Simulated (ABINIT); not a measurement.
**A GW run on Te2Mo (P6_3/mmc) in ABINIT, with inputs changed**

A base run on Te2Mo (P6_3/mmc), then changed inputs.

Program: ABINIT 10.8.3. Level of theory: PBE and many-body steps on it, plane waves. Results are calculated unless marked as measured.

Report form: the programs' logs are mostly left out.

## Step 1: The starting structure

The structure is hexagonal, space group P6_3/mmc (No. 194). Conventional cell: a = 3.518 Å, b = 3.518 Å, c = 13.974 Å, α = 90.00°, β = 90.00°, γ = 120.00°. Nearest to Te lie 3 Mo at 2.72 Å. Nearest to Mo lie 6 Te at 2.72 Å. Farther neighbours and most contacts between anions are not listed.

The cell and positions come from the Crystallography Open Database and are kept as given unless a step says otherwise. Spin-orbit coupling is left out unless a step names it.

## Step 2: Screening, 3×3×1 mesh, 253 bands, screening to 152.4 eV

This step: ABINIT 10.8.3; RPA screening on PBE, plane waves, norm-conserving pseudopotentials.

The RPA dielectric matrix is built and inverted for each q.

The input, run.abi:

```
acell 3*1.0 Angstrom
rprim 
  3.518200000003 -0.000000000001 0.000000000000
  -1.759100000001 3.046850575598 0.000000000000
  0.000000000000 0.000000000000 13.973600000000
ntypat 2
znucl 52 42
natom 6
typat 1 1 1 1 2 2
xred 
  0.333333333333 0.666666666667 0.621000000000
  0.666666666667 0.333333333333 0.121000000000
  0.333333333333 0.666666666667 0.879000000000
  0.666666666667 0.333333333333 0.379000000000
  0.333333333333 0.666666666667 0.250000000000
  0.666666666667 0.333333333333 0.750000000000
pp_dirpath "pseudos"
pseudos "Te.upf, Mo.upf"
ecut 36
ngkpt 3 3 1
nshiftk 1
shiftk 0 0 0
kptopt 1
chksymbreak 0
istwfk *1
occopt 1
irdwfk 1
optdriver 3
nband 253
ecuteps 5.6
inclvkb 2
awtr 1
symchi 1
indata_prefix "in"
outdata_prefix "out"
tmpdata_prefix "tmp"
```

On the command line:

```
$ OMP_NUM_THREADS=1 mpirun -n 8 abinit run.abi > log
```

It took 85 s on 8 MPI ranks of Intel Xeon Platinum 8488C (Sapphire Rapids), shared host; peak memory 3.1 GiB.

Numbers from this step:

| Property | Result |
| --- | --- |
| ε∞ with local fields, on this mesh, along the program's q direction | 20.30 |
| the same without local fields | 23.11 |
| plasma frequency | 29.10 eV |
| plane waves in the screening matrix | 665 |

Local fields lower ε∞ by 12 %. On a Γ-centred mesh this coarse the value itself is usually too large, while a short band sum pulls it down.

## Step 3: Base

The self-energy is evaluated for the states that the input lists, and the levels follow from it, in one-shot runs by the linearised quasiparticle equation.

This step: G0W0 on PBE, plane waves, norm-conserving pseudopotentials.

run.abi, as its differences from that of step 2:

```diff
@@ -27,8 +27,17 @@
 irdwfk 1
-optdriver 3
+optdriver 4
 nband 253
+gwcalctyp 0
+ecutsigx 36
+symsigma 1
+nkptgw 2
+kptgw 
+  0.0000000000 0.0000000000 0.0000000000
+  0.3333333333 0.3333333333 0.0000000000
+bdgw 
+  45 48
+  45 48
 ecuteps 5.6
-inclvkb 2
-awtr 1
-symchi 1
+irdscr 1
+ppmodel 1
 indata_prefix "in"
```

Wall time 24 s (8 MPI ranks); peak memory 2.5 GiB; 3.2 min of CPU time.

Numbers from this step:

* G0W0 gap on the points computed: 1.512 eV
* starting gap on the mesh: 0.9565 eV
* k of the valence top: 0, 0, 0
* k of the conduction bottom: 0.3333, 0.3333, 0
* Z at the valence top: 0.772
* Z at the conduction bottom: 0.763
* least direct G0W0 gap on the computed points: 1.519 eV

The gap on the mesh goes from 0.96 eV to 1.51 eV, a correction of +0.56 eV.

## Step 4: Coulomb singularity

run.abi, as its differences from that of step 3:

```diff
@@ -42,2 +42,3 @@
 ppmodel 1
+gw_icutcoul 0
 indata_prefix "in"
```

It took 22 s on 8 MPI ranks; peak memory 2.5 GiB; 2.9 min of CPU time.

This step gave:

| Item | Value |
| --- | --- |
| G0W0 gap on the points computed | 1.599 eV |
| starting gap on the mesh | 0.9565 eV |
| k of the valence top | 0, 0, 0 |
| k of the conduction bottom | 0.3333, 0.3333, 0 |
| Z at the valence top | 0.781 |
| Z at the conduction bottom | 0.771 |
| least direct G0W0 gap on the computed points | 1.647 eV |

Against G0W0 in ABINIT (3×3×1 mesh, 253 bands, screening to 152.4 eV, Godby-Needs plasmon pole), the gap moves by +0.087 eV.

## Step 5: The runs together

Times are wall times on 8 MPI ranks of Intel Xeon Platinum 8488C (Sapphire Rapids), shared host, good to a factor of about two. A run's time includes the screening step that it read.

```csv
run,mesh,bands,screening cutoff (eV),DFT gap (eV),gap on the mesh (eV),direct (eV),ε∞ used,time
base,3×3×1,253,152.4,0.956,1.512,1.519,20.30,1.8 min
Coulomb singularity,3×3×1,253,152.4,0.956,1.599,1.647,20.30,1.8 min
```

## Step 6: Results

* base: 1.512 eV
* Coulomb singularity: 1.599 eV
* known limits: not at the basis limit; exchange with frozen shells missing; no spin-orbit coupling; coarse k mesh

What this shows: Coulomb singularity: +0.087 eV against base (keys changed: gw_icutcoul). Bands and cutoff are finite, so the gap is not at the basis limit. The miss can reach some tenths of an eV and take either sign; the mesh is an error of its own. In the G0W0 runs levels were corrected at 2 k points alone, so a gap called «on the mesh» is the least over those, and an edge elsewhere would be missed. The 3×3×1 mesh is coarse for this cell, which bears on the long-range parts of exchange and screening. The norm-conserving file of at least one element keeps a d shell over frozen s and p shells of the same row. Exchange with those shells is missing from the self-energy, an error of 0.3 to 0.9 eV in cases checked, whose sign depends on which edge lies on those atoms. The many-body steps are scalar-relativistic: spin-orbit coupling is not in them.

[Paths, hosts, dates, memory and timing lines, banners, echoed tables and standing remarks are left out of the program output.]

[Logs are printed without paths, hosts, clocks, repeated set-up lines and the standing remarks that a program may print on its own settings, such as how far it seeks lower states.]

[Runs of the session that timed out or met a known fault of the program may be left out.]

[Hosts, paths, dates, database ids (printed as entryN), source tags and the programs' standing remarks are cut or masked in the printed files.]

[G0W0 gaps are taken among the corrected bands and points alone; a level outside them can change the order at an edge.]

[Where the unnamed code stands beside ABINIT at settings called matched, ABINIT's density can come from a denser mesh and the files from another edition; pairs whose starting gaps differed by over 0.03 eV were left out, so agreement reads better than it is.]
